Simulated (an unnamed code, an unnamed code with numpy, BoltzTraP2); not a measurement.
## MnO2: Seebeck coefficient, 600 K against p-type doping, fitted and tested on a withheld row

System: MnO2, 1 Mn and 2 O in the cell, space group R-3m. Cell as run: a = 4.651, b = 4.651, c = 4.651 Å, angles 35.7, 35.7, 35.7°, 3 atoms. From the study “Carriers in MnO2”.

Method: DFT LDA+U, scalar-relativistic, plane waves, PAW (unnamed code). Settings shared by all rows: cutoff 420 eV, Gaussian occupations. Semilocal functionals usually give gaps that are too small, and light masses that are too light along with them. With a net moment the two band edges can belong to opposite spins, so this gap need not be an optical one.

Boltzmann transport in rigid bands with a constant relaxation time, without phonon drag. Mean of the diagonal.

The table, with one value held back:

| p-type doping (cm⁻³) | Seebeck coefficient, 600 K (μV/K) |
| --- | --- |
| 1.000e17 | 1033.2 |
| 1.000e18 | 834.8 |
| 3.000e18 | ? |
| 1.000e19 | 636.3 |
| 3.000e19 | 541.6 |
| 1.000e20 | 437.8 |
| 3.000e20 | 342.9 |
| 1.000e21 | 238.4 |

Q: Choose a law, fit it, and give the withheld Seebeck coefficient, 600 K (p-type doping = 3.000e18 cm⁻³).

**Law.** For a non-degenerate semiconductor the Seebeck coefficient moves by (k/e) ln 10 = 198 μV/K for each decade of carriers, a straight line in log10 n. Only rows with |S| over 200 μV/K (a picked bound, near the onset of degeneracy) and past any maximum of |S| are used. In symbols, S = c0 + c1 log10 n, with Seebeck coefficient, 600 K in μV/K.

**Fit.** Least squares on 7 rows: the means are 19.2791 for log10 n and 580.714 for the value; the sums about the means are Sxx = 11.8636 and Sxy = -2356.51. So c1 = Sxy/Sxx = -198.633 and c0 = 580.714 − c1 × 19.2791 = 4410.2.

| p-type doping (cm⁻³) | log10 n | computed | fit | computed − fit |
| --- | --- | --- | --- | --- |
| 1.000e17 | 17 | 1033.2 | 1033.44 | -0.24 |
| 1.000e18 | 18 | 834.8 | 834.81 | -0.01 |
| 1.000e19 | 19 | 636.3 | 636.17 | 0.13 |
| 3.000e19 | 19.477 | 541.6 | 541.43 | 0.17 |
| 1.000e20 | 20 | 437.8 | 437.54 | 0.26 |
| 3.000e20 | 20.477 | 342.9 | 342.79 | 0.11 |
| 1.000e21 | 21 | 238.4 | 238.91 | -0.51 |

The slope is -199 μV/K a decade, 100 % of the non-degenerate 198.

**Prediction.** At p-type doping = 3.000e18 cm⁻³, log10 n = 18.477, so the law predicts 740.06 μV/K. The computed value is 740.1 μV/K, within one unit of its last digit of the prediction. The row lies between fitted rows, so this is an interpolation. The miss is of the size of the rounding of the printed values.

Wall times in the study that this comes from, which may hold more runs than are used here (unnamed code, LDA+U, spin-polarised, MnO2, 3 atoms, cutoff 420 eV), all on 2 threads of AMD EPYC 9R45 (Zen 5), shared host:

| run | k-mesh | dense mesh | runs | wall time |
| --- | --- | --- | --- | --- |
| SCF | 9×9×9 | – | 1 | 2 s |
| cell relaxation | 12×12×12 | – | 2 | 21 to 34 s each |
| SCF | 12×12×12 | – | 1 | 4.2 s |
| SCF, dense-mesh levels and bands, from a saved state | 12×12×12 | 18×18×18 | 1 | 6.9 s |
| SCF and states at listed k-points, from a saved state | 12×12×12 | – | 3 | 2.7 to 4 s each |

[Hosts, paths, dates, database ids (printed as entryN), source tags and the programs' standing remarks are cut or masked in the printed files.]
